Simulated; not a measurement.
# Four-layer T-MnO2: surface electronic structure, part 2 of 2

Wanted: the bands by layer, the work function or ionisation potential, and valence spectra of four-layer T-MnO2.

DFT, LDA+U, plane-wave PAW, default files, scalar-relativistic.

So far, work function, upper face (eV): step 3 (relaxation) 7.41. Also gap on the k-mesh (eV): step 2 (the crystal that the slab is cut from) 1.88.

In doubt: warnings of the run leave room for a lower electronic state, so energies may not be the lowest and differences between runs may mislead.

## (4) Bands by layer (continued)

Peaks of A(k,E) at the labelled points: for each region the eleven nearest the zero at most, each over 6 % of that point's highest, and the highest may be left out; weight and spread sum the levels within three half widths or 0.3 eV, so near peaks share levels. Peaks of the spectral function, the first 40 of 62 rows:

```tsv
point	weight on	E (eV)	A (1/eV)	weight near the peak	rms spread of levels (eV)
K	total	-5.58	23.49	16	0.153
K	total	-4.56	19.56	12	0.124
K	total	-3.22	17.79	13	0.148
K	total	-2.72	9.852	10	0.347
K	total	-2.26	9.829	9	0.309
K	total	-2.06	8.921	8	0.203
K	total	-1.84	8.922	8	0.203
K	total	1.32	10.09	5	0.064
K	top	-7.36	4.122	2	0.035
K	top	-5.58	6.208	4	0.148
K	top	-4.52	5.045	3	0.107
K	top	-3.18	5.175	3.499	0.14
K	top	-2.74	2.058	1.806	0.176
K	top	-2.04	2.958	2	0.166
K	middle	-7.38	6.91	3.53	0.049
K	middle	-5.58	8.853	6.354	0.158
K	middle	-4.58	8.727	5.322	0.137
K	middle	-3.42	6.741	4.442	0.137
K	middle	-2.7	4.363	3.709	0.301
K	middle	-2.28	4.567	3.193	0.216
K	middle	-1.82	4.073	1.641	0.015
K	middle	1.28	4.168	1.948	0.055
Γ	total	-7.14	19.66	10	0.08
Γ	total	-5.4	20.34	11	0.131
Γ	total	-4.64	19.07	9	0.055
Γ	total	-2.78	6.276	4	0.185
Γ	total	-1.82	35.24	21	0.117
Γ	total	-1.14	7.525	5	0.23
Γ	top	-7.14	4.827	2.527	0.094
Γ	top	-5.38	5.236	2.826	0.121
Γ	top	-4.64	4.713	2.173	0.047
Γ	top	-2.38	2.161	1.262	0.243
Γ	top	-1.8	9.093	5.396	0.116
Γ	middle	-7.14	9.119	4.499	0.06
Γ	middle	-5.4	8.434	4.446	0.128
Γ	middle	-4.64	9.118	4.345	0.053
Γ	middle	-2.78	2.886	1.511	0.17
Γ	middle	-1.82	12.99	7.783	0.121
Γ	middle	-1.08	3.18	1.391	0.084
M	total	-6.18	10.45	6	0.171
```

The DOS has structure finer than the step of the table below, so its rows give means over 1 eV, whole bins alone (the curve runs from -21.7 to 1.02 eV). Peaks (eV: height): total -17.8: 18.9, -5.5: 15.6, -3.4: 12.2, -1.9: 11.8; O 2p -5.4: 8.77, -4.7: 6.94, -3.4: 8.92, -1.9: 9.78; Mn 3d -7.6: 3.17, -6.3: 3.62, -5.6: 6.24, -3.5: 2.78; O 2s -17.8: 16.8; Mn 4p* -17.9: 0.112, -5.5: 0.157, -3.4: 0.165, -1.8: 0.148.

* holds the states left over by the projection beside any projected weight of its own. DOS against E, zero at the Fermi level; means over each step; values in states/eV/cell:

```tsv
E (eV)	total	O 2p	Mn 3d	O 2s	Mn 4p*	Mn 4s
-21	0	0	0	0	0	0
-20	0.615	0.0195	0.00862	0.384	0.00133	0.201
-19	3.05	0.103	0.0599	2.23	0.0227	0.628
-18	11.2	0.170	0.921	9.76	0.0686	0.217
-17	1.17	0.00329	0.0617	1.09	0.00598	3.8e-4
-16	0	0	0	0	0	0
-15	0	0	0	0	0	0
-14	0	0	0	0	0	0
-13	0	0	0	0	0	0
-12	0	0	0	0	0	0
-11	0	0	0	0	0	0
-10	0	0	0	0	0	0
-9	0.0546	0.0220	0.0301	7.5e-4	2.0e-4	0.00154
-8	2.98	1.15	1.74	0.0423	0.0194	0.0332
-7	4.61	1.87	2.61	0.0683	0.0267	0.0376
-6	9.19	5.12	3.72	0.125	0.0742	0.158
-5	13.2	7.34	5.28	0.288	0.122	0.141
-4	6.79	4.37	2.14	0.125	0.0716	0.0843
-3	9.84	7.22	2.18	0.197	0.126	0.110
-2	10.4	8.45	1.64	0.142	0.133	0.0280
-1	2.96	2.48	0.407	0.0344	0.0316	0.00535
0	5.2e-4	3.2e-4	1.7e-4	2.4e-5	7.4e-6	1.7e-6
```

Sums over each group's atoms; a table of it gives point samples, which can step over narrow peaks. The DOS of the group by E, zero at the Fermi level; 7 of 12 lines; values in states/eV:

```tsv
E (eV)	other layers: O 2p	other layers: Mn 3d	middle: O 2p	layer 2: Mn 3d	layer 1: O 2p	layer 3: O 2p	other layers: O 2s
-21	0	0	0	0	0	0	0
-20	0.00242	0.00193	0.00134	5.5e-4	5.6e-4	5.2e-4	0.0478
-19	0.0505	0.0338	0.0252	0.0110	0.0126	0.0126	1.05
-18	0.103	0.816	0.0511	0.268	0.0262	0.0255	5.30
-17	1.4e-5	3.6e-4	9.6e-6	9.5e-5	1.8e-6	4.9e-6	0.0127
-16	0	0	0	0	0	0	0
-15	0	0	0	0	0	0	0
-14	0	0	0	0	0	0	0
-13	0	0	0	0	0	0	0
-12	0	0	0	0	0	0	0
-11	0	0	0	0	0	0	0
-10	0	0	0	0	0	0	0
-9	6.0e-5	1.3e-4	4.0e-5	2.7e-5	9.5e-6	1.1e-5	0
-8	0.532	1.19	0.270	0.391	0.128	0.134	0.0203
-7	0.810	1.87	0.410	0.617	0.201	0.200	0.0304
-6	2.10	1.95	1.10	0.634	0.472	0.531	0.0495
-5	3.53	4.37	1.72	1.46	0.907	0.913	0.155
-4	1.58	1.35	0.854	0.433	0.383	0.340	0.0368
-3	3.32	1.66	1.65	0.552	0.856	0.777	0.110
-2	4.68	1.28	2.36	0.419	1.17	1.12	0.0760
-1	1.31	0.352	0.818	0.0834	0.141	0.345	0.0205
0	0	0	0	0	0	0	0
```

Simulated valence spectra by photon energy, shown to 13 eV, since a deeper line would dwarf them at some energies; the 100 % can be that line's tail at the edge; this run's widths, added to any smearing of the DOS itself: Gaussian 0.6 eV, Lorentzian 0.1 eV. The intensity by binding energy, zero at the Fermi level; values in % of the maximum within 13 eV:

```tsv
binding energy (eV)	21.2 eV	150 eV	1486.7 eV	5414.7 eV	9251.7 eV
-1.0	0.451	0.320	0.326	0.368	0.383
-0.5	0.647	0.445	0.445	0.490	0.502
0.0	1.14	0.739	0.728	0.775	0.777
0.5	5.39	3.10	3.05	3.09	2.98
1.0	27.0	15.3	14.3	14.1	13.3
1.5	65.4	38.0	34.3	32.9	30.5
2.0	88.7	52.9	49.2	49.2	47.0
2.5	78.2	50.3	48.9	52.7	53.4
3.0	77.6	54.6	54.5	61.1	64.5
3.5	78.3	58.5	57.4	61.6	63.8
4.0	51.5	43.9	43.7	45.3	46.1
4.5	64.0	61.4	62.7	64.8	64.9
5.0	92.0	93.6	94.4	94.4	93.3
5.5	95.7	94.5	94.0	94.2	95.0
6.0	63.1	62.6	62.0	61.6	62.4
6.5	44.3	50.8	50.4	47.6	46.6
7.0	30.3	40.2	39.7	34.5	31.1
7.5	27.3	38.1	37.4	31.3	27.1
8.0	18.7	25.6	25.5	22.7	21.1
8.5	6.80	9.03	9.16	8.87	8.89
9.0	1.17	1.46	1.54	1.64	1.71
9.5	0.487	0.566	0.650	0.810	0.890
10.0	0.340	0.388	0.484	0.681	0.780
10.5	0.260	0.298	0.408	0.642	0.760
11.0	0.209	0.243	0.370	0.645	0.783
11.5	-	0.208	0.356	0.678	0.841
12.0	-	0.184	0.359	0.740	0.933
12.5	-	0.170	0.378	0.834	1.07
```

Maxima picked by a test of local sharpness, so broad peaks and shoulders can be missing; peaks within 0.45 eV of a curve's cut are left out. Valence peaks, by row:

```tsv
photon energy (eV)	binding energy (eV)	height (% of the maximum within 13 eV)	main shell	its share (%)
21.2	5.3	100	O 2p	74.47
21.2	3.3	82.55	O 2p	86.06
21.2	2	88.9	O 2p	91.43
150	17.85	66.82	O 2s	80.13
150	5.25	100	Mn 3d	69.94
150	3.35	60.08	Mn 3d	52.83
150	2.05	53.15	O 2p	58.94
1487	17.85	366.3	O 2s	96.12
1487	5.25	100	Mn 3d	67.15
1487	3.35	59.18	Mn 3d	51.45
1487	2.15	49.89	O 2p	46.58
5415	17.85	1005	O 2s	98.18
5415	5.25	100	Mn 3d	43.9
5415	3.3	64.65	Mn 3d	30.48
9252	17.85	1317	O 2s	98.22
9252	5.3	100	O 2s	31.71
9252	3.25	67.68	O 2s	35.62
```

From the Fermi level. Table of planar mean, electrostatic potential by z:

```tsv
z (Å)	planar mean, electrostatic potential (eV)
0	7.41
1	7.41
2	7.41
3	7.41
4	7.41
5	7.41
6	7.40
7	7.17
8	-2.66
9	-14.8
10	-10.2
11	5.96
12	6.22
13	-9.45
14	-15.1
15	-3.78
16	6.95
17	1.09
18	-13.9
19	-12.4
20	4.45
21	6.74
22	-6.87
23	-15.8
24	-6.98
25	6.82
26	7.40
27	7.41
28	7.41
29	7.41
30	7.41
31	7.41
32	7.41
```

The intensity has structure finer than the step of the table below, so its rows give means over 1 eV, whole bins alone (the curve runs from -21.7 to 1.43 eV). Peaks (eV: height): O K -5.4: 91.9, -2.0: 100.0; O K, E along x -5.4: 111, -3.3: 96.3; O K, E along y -5.4: 111, -3.3: 96.3; O K, E along z -2.0: 155; Mn L-alpha -17.9: 16.8, -5.3: 99.9.

Shapes are the site's partial DOS without matrix elements, which overweights lines from ligand s bands. Intensity against emission energy less the core level's binding energy, zero at the Fermi level; means over each step; values in % of the unpolarised maximum:

```tsv
emission energy less the core level's binding energy (eV)	O K	O K, E along x	O K, E along y	O K, E along z	Mn L-alpha
-21	0.0603	0.0470	0.0470	0.0867	0.212
-20	0.339	0.0966	0.0966	0.824	0.560
-19	1.26	0.470	0.470	2.85	2.60
-18	1.82	0.689	0.689	4.07	13.2
-17	0.285	0.130	0.130	0.596	3.80
-16	0.104	0.0941	0.0941	0.123	0.534
-15	0.110	0.109	0.109	0.112	0.358
-14	0.130	0.134	0.134	0.123	0.355
-13	0.163	0.170	0.170	0.148	0.417
-12	0.214	0.227	0.227	0.188	0.546
-11	0.300	0.322	0.322	0.255	0.798
-10	0.478	0.521	0.521	0.391	1.40
-9	1.78	2.03	2.03	1.27	5.21
-8	13.5	14.8	14.8	10.7	31.6
-7	25.0	28.2	28.2	18.6	51.5
-6	60.4	72.1	72.1	36.9	71.9
-5	81.1	97.2	97.2	48.8	89.3
-4	59.0	63.7	63.7	49.7	48.7
-3	83.9	84.4	84.4	82.9	41.8
-2	92.3	67.1	67.1	143	30.1
-1	34.1	17.6	17.6	67.1	10.9
0	2.40	1.48	1.48	4.24	1.80
```

Sums over each group's atoms; left-over states aren't shared out by site. Site centres, by row:

```tsv
group	element	shell	occupied states	centre of occupied part (eV)	centre up to the window's top (eV)
layer 1	O	2s	1.811	-17.11	-17.06
layer 1	O	2p	4.794	-3.985	-3.938
layer 2	Mn	4s	0.4097	-13.86	-13.85
layer 2	Mn	3d	5.198	-5.708	-5.602
layer 3	O	2s	1.812	-17.11	-17.05
layer 3	O	2p	4.789	-4.024	-3.983
middle	O	2s	3.622	-17.11	-17.05
middle	O	2p	9.578	-4.024	-3.977
other layers	O	2s	7.245	-17.11	-17.05
other layers	O	2p	19.16	-4.014	-3.969
other layers	Mn	4s	1.236	-13.85	-13.84
other layers	Mn	3d	15.6	-5.708	-5.595
```

Window up to 1.0 eV. Shell moments, by row:

```tsv
element	shell	occupied states an atom	centre of occupied part (eV)	rms width of occupied part (eV)	centre up to the window's top (eV)	rms width up to the window's top (eV)
O	2s	1.811	-17.11	3.596	-17.05	3.739
O	2p	4.79	-4.014	2.2	-3.969	2.241
Mn	4s	0.4113	-13.85	6.861	-13.84	6.871
Mn	4p*	0.1756	-5.905	5.211	-5.785	5.243
Mn	3d	5.2	-5.708	3.3	-5.596	3.382
```

The spectra weight each projected shell by its atomic cross section (Dirac–Hartree–Slater) and angular factor, for unpolarised light with the analyser at 45° from the beam. Broadening, on top of any smearing of the DOS itself: a Gaussian of 0.6 eV and a Lorentzian of 0.1 eV plus 0 times the binding energy (full widths), Fermi edge at 77 K. Each atom is damped by exp[−depth/(λ cos θ)], θ = 30° from the normal, λ from the universal curve. Curves are cut 10 eV under the photon energy, above any shell that the free atom's threshold puts out of reach, or at the lower edge of the window: 11.2 eV at 21.2 eV, 21.7 eV at 150 eV, 21.7 eV at 1486.7 eV, 21.7 eV at 5414.7 eV and 21.7 eV at 9251.7 eV. A star in tables and legends marks shells that hold the states left over by the projection (0.6 % of the filled ones), a stand-in for orbitals that the files don't project on. Dipole terms alone, which is rough above 3 keV; no background, satellites or final-state effects.

Share of each shell in the spectrum's area (%), by photon energy:

```tsv
shell	21.2 eV	150 eV	1486.7 eV	5414.7 eV	9251.7 eV
O 2s	0.0	15.5	56.3	78.5	81.9
O 2p	80.0	29.6	12.4	5.1	3.2
Mn 4s	0.0	0.2	2.0	6.6	9.6
Mn 3d	19.9	54.7	29.0	9.4	5.0
```

Regions along c: top from 20.7 to 27.9 Å, middle from 12.9 to 19.3 Å.

The largest force component on a free atom is 0.060 eV/Å. The relaxation held a dispersion term that this run leaves out, so the two needn't agree; the term doesn't enter the levels.

## (5) Constant-energy maps

Analysers record intensity over the zone at fixed energy, so the same weights are taken on a square grid of wave vectors.

input.yaml reads:

```yaml
crystal:
  lattice:
    - [2.8549554369, 3.0e-10, 0.0]
    - [-1.4274777187, 2.4724639349, 0.0]
    - [0.0, 0.0, 32.2367929006]
  atoms:
    - { symbol: O, position: [0.6666666667, 0.3333333333, 0.7424854934] }
    - { symbol: Mn, position: [0.0, 0.0, 0.7135702242], spin: 4.0 }
    - { symbol: O, position: [0.3333333333, 0.6666666667, 0.684683667] }
    - { symbol: O, position: [0.3333333333, 0.6666666667, 0.6000858129] }
    - { symbol: Mn, position: [0.0, 0.0, 0.5712111869], spin: 4.0 }
    - { symbol: O, position: [0.6666666667, 0.3333333333, 0.5423458757] }
    - { symbol: O, position: [0.6666666667, 0.3333333333, 0.4576541243] }
    - { symbol: Mn, position: [0.0, 0.0, 0.4287888131], spin: 4.0 }
    - { symbol: O, position: [0.3333333333, 0.6666666667, 0.3999141871] }
    - { symbol: O, position: [0.3333333333, 0.6666666667, 0.315316333] }
    - { symbol: Mn, position: [0.0, 0.0, 0.2864297758], spin: 4.0 }
    - { symbol: O, position: [0.6666666667, 0.3333333333, 0.2575145066] }
magnetization:
  spin_polarized: true
kpoints:
  mp_grid: { grid: [18, 18, 1] }
scf:
  occupations: { method: fermi_dirac, width: 0.05 }
  n_extra_bands: 11
hamiltonian:
  xc: lda
  pseudopotentials: { kind: paw }
  hubbard:
    projectors: ortho-atomic
    sites: [{ species: Mn, l: d, u_eff: 3.9 }]
output:
  forces: true
  write_potential: true
  volumetric_format: []
  eigenstates:
    kpoints:
      - [0.2838967, -0.262112, 0.0]
      - [0.355507, -0.2979172, 0.0]
      - [0.4271174, -0.3337223, 0.0]
      - [0.4987277, -0.3695275, 0.0]
      - [-0.429662, -0.4053327, 0.0]
      - [-0.3580517, -0.4411378, 0.0]
      # [... 115 more points ...]
      - [-0.0716103, 0.0358052, 0.0]
      - [0.0, 0.0, 0.0]
    e_range: [-3.0, 1.5]
    unfold:
      supercell_matrix: [[1, 0, 0], [0, 1, 0], [0, 0, 1]]
      layers:
        axis: 3
        edges: [0.133433, 0.357615, 0.399899, 0.600101, 0.642384, 0.866566]
```

The run is started by

```bash
dft run input.yaml --threads 4 --pin off --max-ram 14336MiB --backend cpu --events-out ev --progress --plain --runs-dir out
```

Wall time 3.2 min (4 threads of Arm Neoverse V2, shared host); peak memory 2.6 GiB.

A(k, E = +0.00 eV), top over kx and ky. Zero: Fermi level; centre [0, 0, 0]; axes [1, 0, 0], [0, 1, 0].

Ten even steps from '_' (0.039 eV⁻¹) to '@' (0.142 eV⁻¹):
```
@@**--..__..--==----------==--..__..--**@@
@@**==--::::::::..........::::::::--==**@@
%%##++==--::::::__________::::::--==++##%%
@@**==::::::--::..........::--::::::==**@@
@@**--..__..--==----==----==--..__..--**@@
##==::____..--++****##****++--..____::==##
++--..__..--++**##@@@@@@##**++--..__..--++
==..____::==##@@@@@@@@@@@@@@##==::____..==
--..__..--++@@@@%%######%%@@@@++--..__..--
--::::::==**@@@@##******##@@@@**==::::::--
::::----++##%%%%##******##%%%%##++----::::
--::::::==**@@@@##******##@@@@**==::::::--
--..__..--++@@@@%%######%%@@@@++--..__..--
==..____::==##@@@@@@@@@@@@@@##==::____..==
++--..__..--++**##@@@@@@##**++--..__..--++
##==::____..--++****##****++--..____::==##
@@**--..__..--==----==----==--..__..--**@@
@@**==::::::--::..........::--::::::==**@@
%%##++==--::::::__________::::::--==++##%%
@@**==--::::::::..........::::::::--==**@@
@@**--..__..--==----------==--..__..--**@@
```
Columns: kx (Å⁻¹) from -1.58 to 1.58; rows upwards: ky (Å⁻¹) from -1.58 to 1.58.

A(k, E = -0.50 eV), top over kx and ky. Zero: Fermi level; centre [0, 0, 0]; axes [1, 0, 0], [0, 1, 0].

Ten even steps from '0' (0.050 eV⁻¹) to '9' (0.297 eV⁻¹):
```
631000122111221000136
853111110000011111358
964210010000010012469
853111110000011111358
631000122222221000136
420001244444442100024
310001367888763100013
210002489999984200012
100013699999996310001
111135899888998531111
001246999878999642100
111135899888998531111
100013699999996310001
210002489999984200012
310001367888763100013
420001244444442100024
631000122222221000136
853111110000011111358
964210010000010012469
853111110000011111358
631000122111221000136
```
Columns: kx (Å⁻¹) from -1.58 to 1.58; rows upwards: ky (Å⁻¹) from -1.58 to 1.58.

In the map at +0.00 eV the intensity peaks 0.63 Å⁻¹ from the map's centre (the map runs past the first zone), and 96 % of the points pass 30 % of that peak; the grid step of 0.16 Å⁻¹ is coarse against sharp contours.

## (6) Another try

In this try the input is made faulty on purpose, to show what that does.

This step: DFT, LDA+U, plane-wave PAW, default files, scalar-relativistic; changed: crystal.atoms[6].position = [0.10508045, -0.0, 0.42878881], scf.max_iter = 60.

Changes to input.yaml since step 5:

```diff
@@ -12,3 +12,3 @@
     - { symbol: O, position: [0.6666666667, 0.3333333333, 0.5423458757] }
-    - { symbol: O, position: [0.6666666667, 0.3333333333, 0.4576541243] }
+    - { symbol: O, position: [0.10508045, 0.0, 0.42878881] }
     - { symbol: Mn, position: [0.0, 0.0, 0.4287888131], spin: 4.0 }
@@ -25,2 +25,3 @@
   n_extra_bands: 11
+  max_iter: 60
 hamiltonian:
@@ -35,18 +36,6 @@
   volumetric_format: []
-  eigenstates:
-    kpoints:
-      - [0.2838967, -0.262112, 0.0]
-      - [0.355507, -0.2979172, 0.0]
-      - [0.4271174, -0.3337223, 0.0]
-      - [0.4987277, -0.3695275, 0.0]
-      - [-0.429662, -0.4053327, 0.0]
-      - [-0.3580517, -0.4411378, 0.0]
-      # [... 115 more points ...]
-      - [-0.0716103, 0.0358052, 0.0]
-      - [0.0, 0.0, 0.0]
-    e_range: [-3.0, 1.5]
-    unfold:
-      supercell_matrix: [[1, 0, 0], [0, 1, 0], [0, 0, 1]]
-      layers:
-        axis: 3
-        edges: [0.133433, 0.357615, 0.399899, 0.600101, 0.642384, 0.866566]
+  dos:
+    projected: true
+    de: 0.05
+    e_range: [-30, 12]
+    method: { smearing: { sigma: 0.15, scheme: gaussian } }
```

The job ended after 7.7 min (4 threads; peak memory 3.8 GiB).

Residual by cycle:

cycle, log10 residual and a bar from the least value:
```
        1        2.1 ########################
        4        4.2 ##############################
        6        2.9 ##########################
        9        0.9 ####################
       12        0.0 ##################
       15       -0.2 #################
       17        0.3 ###################
       20       -1.8 #############
       23       -2.7 ##########
       26       -3.7 #######
       28       -5.0 ####
       31       -6.2
```

The run was cut off at its time limit.

After 31 cycles the residual stands at 5.8e-7.

The fault put into the input: atoms that overlap (crystal.atoms[6].position = [0.10508045, -0.0, 0.42878881]).

## (7) Summary of results

- work function: 7.41 eV

What this shows: The Fermi level of four-layer T-MnO2 lies 7.41 eV below the vacuum. At 21.2 eV the valence spectrum has its highest listed peaks within 10.8 eV at 2.0 eV (O 2p), 3.3 eV (O 2p) and 5.3 eV (O 2p). At 1486.7 eV the valence spectrum has its highest listed peaks within 13 eV at 2.1 eV (mixed, O 2p leading), 3.4 eV (Mn 3d) and 5.2 eV (Mn 3d), and the deeper O 2s line at 17.9 eV is higher still. The shell named is the one with most of the intensity, cross sections included, not always the one with most states there. In the main run, from 1486.7 eV towards hard X-rays the O 2s share grows by 26 points, as its cross section falls more slowly with photon energy than those of the shells it gains on. The state is magnetic, reached from one typed start. The structure comes from a computed Materials Project entry, not from a measurement. The in-plane lattice is the parent's, not this functional's own, and band edges are sensitive to such strain. Where the gap is narrow, the read-outs count from the Fermi level, which lies inside the gap. The metal moments are parallel here, while many such compounds order antiferromagnetically, which changes gaps and band edges.

[Logs are printed without paths, hosts, clocks, repeated set-up lines and the standing remarks that a program may print on its own settings, such as how far it seeks lower states.]

[Hosts, paths, dates, database ids (printed as entryN), source tags and the programs' standing remarks are cut or masked in the printed files.]

[Maps of the electrostatic potential energy from the program leave out the sawtooth potential of an applied field or a dipole correction, so their vacuum need not be flat; work functions include it.]
